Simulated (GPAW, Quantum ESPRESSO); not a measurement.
**Near-edge structure at the S K edge of NaYS2 (R-3m)**

What does one-electron theory with a core hole give for the S K edge of NaYS2 (R-3m)?

Program: GPAW 26.7.0. Level of theory: X-ray absorption from dipole matrix elements to empty bands, plane-wave PAW LDA. Results are calculated unless marked as measured.

## Step 1: Starting point

The structure is trigonal, space group R-3m (No. 166). The conventional cell has a = 3.960 Å, b = 3.960 Å, c = 19.867 Å, α = 90.00°, β = 90.00°, γ = 120.00°. Y has 6 S at 2.74 Å nearest. Nearest to S lie 3 Y at 2.74 Å and 3 Na at 2.91 Å. Na has 6 S at 2.91 Å nearest. Farther neighbours and most contacts between anions are not listed.

Structure file:

```xyz
4
Lattice="1.9802 1.1433 6.6223 -1.9802 1.1433 6.6223 0.0000 -2.2865 6.6223" Properties=species:S:1:pos:R:3 pbc="T T T"
Y     0.0000    0.0000    9.9335
S     0.0000    0.0000   15.0473
S     0.0000    0.0000    4.8197
Na    0.0000    0.0000    0.0000
```

## Step 2: Ground state of the crystal

The ground state comes first: it tells whether the system has a gap, which decides how the excited electron is treated.

scf.py reads:

```python
import numpy as np
from ase import Atoms
from ase.parallel import parprint, paropen
from gpaw import GPAW, PW, FermiDirac, Mixer, MixerDif, setup_paths
from gpaw.test import gen
setup_paths.insert(0, '.')
gen('S', name='nch1s', xcname='LDA', corehole=(1, 0, 0), write_xml=True)
from gpaw.mpi import world
world.barrier()

atoms = Atoms('YS2Na',
    cell=[[1.9802, 1.143269, 6.62233333],
     [-1.9802, 1.143269, 6.62233333],
     [0, -2.28653801, 6.62233333]],
    scaled_positions=[[0.5, 0.5, 0.5],
     [0.7574, 0.7574, 0.7574],
     [0.2426, 0.2426, 0.2426],
     [0, 0, 0]],
    pbc=True)
atoms.calc = calc = GPAW(legacy_gpaw=True, mode=PW(500, force_complex_dtype=True), xc='LDA', setups={1: 'nch1s'},
    kpts={'size': (7, 7, 7), 'gamma': True}, occupations=FermiDirac(0.05),
    charge=0, mixer=Mixer(0.1, 5, 50), maxiter=150,
    convergence={'density': 0.0001, 'eigenstates': 1e-6}, txt='scf.txt')
energy = atoms.get_potential_energy() + calc.get_reference_energy()
ef = calc.get_fermi_level()
out = dict(energy=energy, fermi=ef, forces=atoms.get_forces().tolist())
parprint(f'all-electron energy {energy:.4f} eV, Fermi level {ef:.4f} eV')
ev = np.array([[calc.get_eigenvalues(k, s) for k in range(len(calc.get_ibz_k_points()))] for s in range(calc.get_number_of_spins())])
out['homo'], out['lumo'], out['counts'] = ev[ev < ef].max(), ev[ev > ef].min(), sorted(set((ev < ef).sum((0, 2)).tolist()))
out['filled'] = (ev[:, 0] < ef).sum(1).tolist()
import json
with paropen('out.json', 'w') as f:
    json.dump(out, f)
```

Run with:

```console
$ OMP_NUM_THREADS=1 mpirun -n 4 gpaw python scf.py
```

Numbers of over 12 decimals in the logs are rounded to 6 here.

The log of the run:

```text
Input parameters:
  convergence: {density: 0.0001,
                eigenstates: 1e-06}
  kpts: {gamma: True,
         size: (7, 7, 7)}
  maxiter: 150
  mixer: {backend: pulay,
          beta: 0.1,
          method: separate,
          nmaxold: 5,
          weight: 50}
  mode: {ecut: 500.0,
         force_complex_dtype: True,
         name: pw}
  occupations: {fixmagmom: False,
                name: fermi-dirac,
                width: 0.05}
  setups: {1: nch1s}

Initialize ...

[... PAW data sets ...]

Reference energy: -118035.762854  # eV

Spin-paired calculation

[... convergence settings ...]
Symmetries present (total): 2
  [... symmetry matrices ...]

343 k-points: 7 x 7 x 7 Monkhorst-Pack grid
100 k-points in the irreducible part of the Brillouin zone
       k-points in crystal coordinates                weights
   0:     0.00000000    0.00000000    0.00000000          1/343
   1:     0.00000000    0.00000000    0.14285714          2/343
   2:     0.00000000    0.00000000    0.28571429          2/343
   3:     0.00000000    0.00000000    0.42857143          2/343
   4:     0.14285714   -0.14285714    0.00000000          2/343
   5:     0.14285714   -0.14285714    0.14285714          4/343
   6:     0.14285714   -0.14285714    0.28571429          4/343
   7:     0.14285714   -0.14285714    0.42857143          4/343
   8:     0.14285714    0.00000000   -0.42857143          4/343
   9:     0.14285714    0.00000000   -0.28571429          4/343
          ...
  99:     0.42857143    0.42857143    0.42857143          2/343

Wave functions: Plane wave expansion
  Cutoff energy: 500.000 eV
  Number of coefficients (min, max): 2270, 2298
  Pulay-stress correction: 0.000000 eV/Ang^3 (de/decut=0.000000)
  Using FFTW library
  Wavefunction extrapolation:
    Improved wavefunction reuse through dual PAW basis

Occupation numbers: Fermi-Dirac:
  width: 0.0500  # eV

Eigensolver
   Davidson(niter=2)

Densities:
  Coarse grid: 40*40*40 grid
  Fine grid: 80*80*80 grid
  Total Charge: 0.000000

Density mixing:
  Method: separate
  Backend: pulay
  Linear mixing parameter: 0.1
  old densities: 5
  Width of damping distribution: 1.1
  Damping of long wavelength oscillations: 50

[... Hamiltonian set-up ...]
Number of atoms: 4
Number of atomic orbitals: 28
Number of bands in calculation: 22
Number of valence electrons: 30
Bands to converge: occupied

... initialized

Initializing position-dependent things.

Density initialized from atomic densities
Creating initial wave functions:
  22 bands from LCAO basis set

       S

       Y

       S

       Na

Atomic positions and initial magnetic moments

Positions:
   0 Y      0.000000   -0.000000    9.933500    ( 0.0000,  0.0000,  0.0000)
   1 S      0.000000   -0.000000   15.047266    ( 0.0000,  0.0000,  0.0000)
   2 S     -0.000000   -0.000000    4.819734    ( 0.0000,  0.0000,  0.0000)
   3 Na     0.000000    0.000000    0.000000    ( 0.0000,  0.0000,  0.0000)

Unit cell:
           periodic     x           y           z      points  spacing
  1. axis:    yes    1.980200    1.143269    6.622333    40     0.0845
  2. axis:    yes   -1.980200    1.143269    6.622333    40     0.0845
  3. axis:    yes    0.000000   -2.286538    6.622333    40     0.0845

  Lengths:   7.005966   7.005966   7.005966
  Angles:   32.836241  32.836241  32.836241

Effective grid spacing dv^(1/3) = 0.1120

iter:   1   -24.418479
iter:   2   -24.127223   -1.73  -1.12
iter:   3   -23.726015   -1.57  -1.20
iter:   4   -23.717612   -2.64  -1.50
iter:   5   -23.726610c  -2.25  -1.58
iter:   6   -23.715425c  -3.05  -2.14
iter:   7   -23.712983c  -4.00  -2.44
iter:   8   -23.712195c  -4.39  -2.70
iter:   9   -23.712156c  -4.56  -3.04
iter:  10   -23.712009c  -4.97  -3.08
iter:  11   -23.712010c  -6.07c -3.75
iter:  12   -23.712009c  -6.86c -3.84
iter:  13   -23.712008c  -7.22c -4.07c

Converged after 13 iterations.

Dipole moment: (0.000000, -0.000000, 0.000000) |e|*Ang

Energy contributions relative to reference atoms: (reference = -118035.762854)

Kinetic:        +17.058320
Potential:      -18.753591
External:        +0.000000
XC:             -21.862329
Entropy (-ST):   -0.000000
Local:           -0.154408
SIC:             +0.000000
--------------------------
Free energy:    -23.712008
Extrapolated:   -23.712008

Showing only first 2 kpts
 Kpt  Band  Eigenvalues  Occupancy
  0    13      3.46775    2.00000
  0    14      3.46775    2.00000
  0    15      6.82490    0.00000
  0    16      6.82491    0.00000

  1    13      3.23061    2.00000
  1    14      3.35122    2.00000
  1    15      6.67469    0.00000
  1    16      7.22914    0.00000

Fermi level: 4.47664

Gap: 2.158 eV
Transition (v -> c):
  (s=0, k=0, n=14, [0.00, 0.00, 0.00]) -> (s=0, k=95, n=15, [0.43, 0.43, -0.14])
Direct/indirect transitions are different
Direct gap: 2.968 eV
Transition at: (s=0, k=95, n=14, [0.43, 0.43, -0.14])

Forces in eV/Ang:
  0 Y     0.00000   -0.00000    0.00000
  1 S     0.00000   -0.00000    0.20230
  2 S     0.00000    0.00000   -0.20230
  3 Na    0.00000   -0.00000    0.00000
Scalar-relativistic atomic LDA calculation for S (Sulfur, Z=16)
Core hole in 1s state (1s occupation: 2.0)
450 radial gridpoints.
|------------------------------------------------|
|------------------------------------------------|
[... the atom generator's iteration count ...]

Energy contributions:
-------------------------
Kinetic:     +398.923399
XC:           -24.210329
Potential:   -772.509196
-------------------------
Total:       -397.796126

state      eigenvalue         ekin         rmax
-----------------------------------------------
1s^2.0 :   -88.078630   121.519046        0.063
2s^2.0 :    -7.745453    18.438857        0.389
2p^6.0 :    -5.751715    17.606302        0.325
3s^2.0 :    -0.634959     2.788351        1.406
3p^4.0 :    -0.261139     1.948270        1.598
-----------------------------------------------
(units: Bohr and Hartree)

Generating PAW setup
Kinetic energy of the core from tauc = 386.637961
Cutoffs:
rc(s)=1.840
rc(p)=1.850
rc(d)=1.700
rc(vbar)=1.720
rc(comp)=1.430
rc(nct)=1.850

Kinetic energy of the core states: 385.553617
Charge: 0.0
Core electrons: 10.0
Valence electrons: 6.0
Pseudo-core charge: 0.059824
Shape function alpha=4.890
Pseudo-electron charge 6.430847
state    eigenvalue         norm
--------------------------------
3s(2) :    -0.634959     1.191395
*s    :     0.365041
3p(4) :    -0.261139     0.997058
*p    :     0.738861
*d    :     0.000000
--------------------------------

Diagonalizing with gridspacing h=0.050

state   all-electron     PAW
-------------------------------
3s:      -0.634959    -0.635587
3p:      -0.261139    -0.261554
*d:                    0.043150
*f:                    0.074695
-------------------------------
all-electron energy -118059.4749 eV, Fermi level 4.4766 eV
```

Wall time 73 s (4 MPI ranks of Arm Neoverse V1, shared host); peak memory 0.29 GiB; 4.8 min of CPU time.

The mesh shows a gap of 2.16 eV, so the hole is first treated in a charged cell, without the excited electron.

## Step 3: Spectrum without a core hole, S atom 2

This cheap baseline ignores the attraction of the hole: it shows the absorber's empty states as they are in the ground state. The data set with a hole of occupation 0 only carries the core orbital.

The absorber has 3 Y at 2.74 Å and 3 Na at 2.91 Å (distorted octahedral, site symmetry 3m).

xas.py reads:

```python
import numpy as np
from ase import Atoms
from ase.parallel import parprint, paropen
from gpaw import GPAW, PW, FermiDirac, Mixer, MixerDif, setup_paths
from gpaw.test import gen
setup_paths.insert(0, '.')
gen('S', name='nch1s', xcname='LDA', corehole=(1, 0, 0), write_xml=True)
from gpaw.mpi import world
world.barrier()

atoms = Atoms('YS2Na',
    cell=[[1.9802, 1.143269, 6.62233333],
     [-1.9802, 1.143269, 6.62233333],
     [0, -2.28653801, 6.62233333]],
    scaled_positions=[[0.5, 0.5, 0.5],
     [0.7574, 0.7574, 0.7574],
     [0.2426, 0.2426, 0.2426],
     [0, 0, 0]],
    pbc=True)
atoms.calc = calc = GPAW(legacy_gpaw=True, mode=PW(500, force_complex_dtype=True), xc='LDA', setups={1: 'nch1s'},
    kpts={'size': (7, 7, 7), 'gamma': True}, occupations=FermiDirac(0.02),
    charge=0, mixer=Mixer(0.1, 5, 50), maxiter=150,
    convergence={'density': 0.0001, 'eigenstates': 1e-6}, txt='scf.txt')
energy = atoms.get_potential_energy() + calc.get_reference_energy()
ef = calc.get_fermi_level()
out = dict(energy=energy, fermi=ef, forces=atoms.get_forces().tolist())
parprint(f'all-electron energy {energy:.4f} eV, Fermi level {ef:.4f} eV')
ev = np.array([[calc.get_eigenvalues(k, s) for k in range(len(calc.get_ibz_k_points()))] for s in range(calc.get_number_of_spins())])
out['homo'], out['lumo'], out['counts'] = ev[ev < ef].max(), ev[ev > ef].min(), sorted(set((ev < ef).sum((0, 2)).tolist()))
out['filled'] = (ev[:, 0] < ef).sum(1).tolist()

from ase.units import Ha
from gpaw.xas import dipole_matrix_elements
nb = int(calc.get_number_of_electrons() / 2) + 62
top, nb = nb, nb + 8 + nb // 12
nscf = calc.fixed_density(kpts={'size': (5, 5, 5), 'gamma': True}, nbands=nb,
    convergence={'bands': top, 'eigenstates': 5e-3}, maxiter=60, txt='nscf.txt')
cell = atoms.cell.array
ops = [cell.T @ U.T @ np.linalg.inv(cell.T) for U in nscf.wfs.kd.symmetry.op_scc]
filled = [15]  # bands filled in the ground state, by spin
E = np.arange(-25, 34, 0.1)
fwhm = np.interp(E, [4, 25], [0.9, 3.5])
Y, X, zero, highest = 0, 0, 1e9, 1e9
for spin in range(nscf.get_number_of_spins()):
    wfs = nscf.wfs
    mine = wfs.bd.get_slice()  # this rank's bands
    A = dipole_matrix_elements(wfs.setups[1])
    eps = np.zeros((wfs.kd.nibzkpts, nb))
    d = np.zeros((3, A.shape[1], wfs.kd.nibzkpts, nb), complex)
    for kpt in wfs.kpt_u:
        if kpt.s == spin and 1 in kpt.P_ani:
            eps[kpt.k, mine] = kpt.eps_n * Ha
            d[:, :, kpt.k, mine] = (kpt.weight * wfs.nspins / 2) ** 0.5 * np.inner(A, kpt.P_ani[1])
    world.sum(eps)
    world.sum(d)
    T = np.einsum('amkn,bmkn->abkn', d, d.conj()).real
    T = sum(np.einsum('ai,ijkn,bj->abkn', R, T, R) for R in ops) / len(ops)
    empty = np.ones_like(eps, bool) & (np.arange(nb) >= filled[spin])
    zero, highest = min(zero, eps[empty].min()), min(highest, eps[:, top - 1].min())
    lines = [(eps, T, empty)] if spin == 0 else lines + [(eps, T, empty)]
for eps, T, empty in lines:
    f = np.einsum('aakn->akn', T).reshape(3, -1)
    x = eps.ravel() - zero
    w = np.interp(x, E, fwhm) / 2.35482
    g = np.exp(-0.5 * ((E[:, None] - x) / w) ** 2) / (w * (2 * np.pi) ** 0.5)
    Y = Y + (f * empty.ravel()) @ g.T
    X = X + (f * ~empty.ravel()) @ g.T
out.update(E=E.round(2).tolist(), xas=Y.tolist(), xes=X.tolist(), zero=zero, valid=highest - zero, nk=len(eps), nb=nb)
for i in range(0, len(E), 10):
    parprint(f'{E[i]:7.2f}', *(f'{v:10.3e}' for v in Y[:, i]))
import json
with paropen('out.json', 'w') as f:
    json.dump(out, f)
```

Run with:

```console
$ OMP_NUM_THREADS=1 mpirun -n 4 gpaw python xas.py
```

The log of the run:

```text
Input parameters:
  convergence: {density: 0.0001,
                eigenstates: 1e-06}
  kpts: {gamma: True,
         size: (7, 7, 7)}
  maxiter: 150
  mixer: {backend: pulay,
          beta: 0.1,
          method: separate,
          nmaxold: 5,
          weight: 50}
  mode: {ecut: 500.0,
         force_complex_dtype: True,
         name: pw}
  occupations: {fixmagmom: False,
                name: fermi-dirac,
[...]
*p    :     0.738861
*d    :     0.000000
--------------------------------

Diagonalizing with gridspacing h=0.050

state   all-electron     PAW
-------------------------------
3s:      -0.634959    -0.635587
3p:      -0.261139    -0.261554
*d:                    0.043150
*f:                    0.074695
-------------------------------
all-electron energy -118059.4749 eV, Fermi level 4.1772 eV
[...]
32.00  2.472e-06  2.472e-06  2.161e-06
  33.00  2.449e-06  2.449e-06  2.386e-06
[key lines of the parts left out:]
Converged after 13 iterations.
Dipole moment: (0.000000, -0.000000, 0.000000) |e|*Ang
Free energy:    -23.712008
Fermi level: 4.17715
```

The job ended after 2.1 min (4 MPI ranks; peak memory 0.41 GiB; 8.3 min of CPU time).

The S K spectrum, S atom 2, no core hole (energy from the lowest empty level; intensity scaled to a mean of 1 over the first 20 eV; polarised curves are means over the symmetry-equivalent atoms):

```csv
E (eV),isotropic,ε ⊥ c,ε ∥ c
-2.0,0.00,0.00,0.00
-1.4,0.00,0.00,0.00
-0.8,0.00,0.00,0.01
-0.2,0.07,0.02,0.16
0.4,0.27,0.17,0.46
1.0,0.57,0.49,0.74
1.6,0.62,0.57,0.72
2.2,0.68,0.69,0.66
2.8,0.81,0.88,0.67
3.4,1.07,1.30,0.59
4.0,1.18,1.36,0.81
4.6,1.05,0.96,1.23
5.2,1.22,1.02,1.61
5.8,1.63,1.42,2.06
6.4,1.97,1.87,2.17
7.0,1.81,1.85,1.73
7.6,1.51,1.64,1.27
8.2,1.41,1.61,1.02
8.8,1.22,1.40,0.86
9.4,1.00,1.08,0.83
10.0,0.86,0.88,0.83
10.6,0.80,0.80,0.82
11.2,0.83,0.81,0.88
11.8,0.89,0.85,0.98
12.4,0.92,0.86,1.06
13.0,0.95,0.86,1.13
13.6,0.99,0.90,1.18
14.2,1.04,0.98,1.16
14.8,1.05,1.02,1.11
15.4,1.01,1.00,1.04
16.0,0.94,0.94,0.96
16.6,0.87,0.87,0.85
17.2,0.80,0.82,0.76
17.8,0.76,0.78,0.71
18.4,0.75,0.78,0.70
19.0,0.78,0.80,0.74
19.6,0.83,0.84,0.80
20.2,0.87,0.88,0.85
20.8,0.88,0.89,0.86
21.4,0.85,0.86,0.83
22.0,0.81,0.82,0.79
22.6,0.76,0.77,0.74
23.2,0.73,0.73,0.72
23.8,0.72,0.71,0.75
24.4,0.75,0.72,0.81
25.0,0.81,0.77,0.90
25.6,0.91,0.87,0.99
26.2,1.02,1.00,1.07
26.8,1.13,1.14,1.11
27.4,1.20,1.24,1.12
28.0,1.21,1.28,1.09
28.6,1.17,1.24,1.03
29.2,1.07,1.14,0.94
29.8,0.96,1.01,0.85
30.4,0.86,0.91,0.76
31.0,0.80,0.84,0.71
31.6,0.77,0.81,0.69
```

Main maxima below 24 eV (height): 3.8 eV (1.19), 6.5 eV (1.98), 14.6 eV (1.05) and 20.7 eV (0.88). A K edge sees empty p states; the first features are S p mixed into the empty d states of the Y neighbours, and the broad ones above probably into the cations' higher empty bands.

The same matrix elements for filled bands give the S K emission of S atom 2 (ground-state approximation; energy from the lowest empty level, largest value 1):

```csv
E (eV),emission
-24.00,0.00
-23.25,0.00
-22.50,0.00
-21.75,0.00
-21.00,0.00
-20.25,0.00
-19.50,0.00
-18.75,0.00
-18.00,0.00
-17.25,0.00
-16.50,0.00
-15.75,0.00
-15.00,0.00
-14.25,0.00
-13.50,0.00
-12.75,0.00
-12.00,0.00
-11.25,0.00
-10.50,0.00
-9.75,0.00
-9.00,0.00
-8.25,0.00
-7.50,0.00
-6.75,0.00
-6.00,0.03
-5.25,0.29
-4.50,0.57
-3.75,0.95
-3.00,0.79
-2.25,0.28
-1.50,0.01
-0.75,0.00
0.00,0.00
0.75,0.00
1.50,0.00
2.25,0.00
3.00,0.00
```

Emission maxima: -3.6 eV (1.00).

## Step 4: Supercell without a hole, the energy reference

The photon energy needs a difference of total energies, so the cell and mesh of the coming hole run are first run without a hole.

Edit scf.py of step 2 so:

```diff
@@ -10,13 +10,21 @@
 
-atoms = Atoms('YS2Na',
-    cell=[[1.9802, 1.143269, 6.62233333],
-     [-1.9802, 1.143269, 6.62233333],
-     [0, -2.28653801, 6.62233333]],
-    scaled_positions=[[0.5, 0.5, 0.5],
-     [0.7574, 0.7574, 0.7574],
-     [0.2426, 0.2426, 0.2426],
-     [0, 0, 0]],
+atoms = Atoms('Y3S6Na3',
+    cell=[[0, 6.85961402, 0],
+     [5.9406, 3.42980701, 0],
+     [-1.9802, -1.143269, -6.62233333]],
+    scaled_positions=[[0, 0.5, 0.5],
+     [0.33333333, 0.83333333, 0.5],
+     [0.66666667, 0.16666667, 0.5],
+     [0, 0.2426, 0.7278],
+     [0.33333333, 0.57593333, 0.7278],
+     [0.66666667, 0.90926667, 0.7278],
+     [0, 0.7574, 0.2722],
+     [0.33333333, 0.09073333, 0.2722],
+     [0.66666667, 0.42406667, 0.2722],
+     [0, 0, 0],
+     [0.33333333, 0.33333333, 0],
+     [0.66666667, 0.66666667, 0]],
     pbc=True)
-atoms.calc = calc = GPAW(legacy_gpaw=True, mode=PW(500, force_complex_dtype=True), xc='LDA', setups={1: 'nch1s'},
-    kpts={'size': (7, 7, 7), 'gamma': True}, occupations=FermiDirac(0.05),
+atoms.calc = calc = GPAW(legacy_gpaw=True, mode=PW(500, force_complex_dtype=True), xc='LDA', setups={3: 'nch1s'},
+    kpts={'size': (3, 3, 2), 'gamma': True}, occupations=FermiDirac(0.02),
     charge=0, mixer=Mixer(0.1, 5, 50), maxiter=150,
```

Run with:

```console
$ OMP_NUM_THREADS=1 mpirun -n 4 gpaw python scf.py
```

The log of the run:

```text
Input parameters:
  convergence: {density: 0.0001,
                eigenstates: 1e-06}
  kpts: {gamma: True,
         size: (3, 3, 2)}
  maxiter: 150
  mixer: {backend: pulay,
          beta: 0.1,
          method: separate,
          nmaxold: 5,
          weight: 50}
  mode: {ecut: 500.0,
         force_complex_dtype: True,
         name: pw}
  occupations: {fixmagmom: False,
                name: fermi-dirac,
[...]
3s(2) :    -0.634959     1.191395
*s    :     0.365041
3p(4) :    -0.261139     0.997058
*p    :     0.738861
*d    :     0.000000
--------------------------------

Diagonalizing with gridspacing h=0.050

state   all-electron     PAW
-------------------------------
3s:      -0.634959    -0.635587
3p:      -0.261139    -0.261554
*d:                    0.043150
*f:                    0.074695
-------------------------------
all-electron energy -354178.4213 eV, Fermi level 4.2942 eV
[key lines of the parts left out:]
Converged after 14 iterations.
Dipole moment: (-0.000000, 0.000000, 0.000000) |e|*Ang
Free energy:    -71.132724
Fermi level: 4.29420
```

Run time: 34 s. Hardware: 4 MPI ranks; peak memory 0.27 GiB; 2.3 min of CPU time.

Reference energy: -354178.421 eV with the cores included.

(Continued in part 2 of 2.)

[Banner, clock and machine lines of the logs are left out without a mark of their own.]

[Logs are printed without paths, hosts, clocks, repeated set-up lines and the standing remarks that a program may print on its own settings, such as how far it seeks lower states.]

[Hosts, paths, dates, database ids (printed as entryN), source tags and the programs' standing remarks are cut or masked in the printed files.]

[Lists of maxima count a maximum above −3 eV only where it reaches 4 % of the highest in the window and stands out from its surroundings by 2 % of it (1.5 % where it reaches 55 %); shoulders and weaker maxima are passed over, and of the rest the first, up to two pre-edge ones and the few strongest are named.]

[This study's Quantum ESPRESSO runs used version 7.5.]
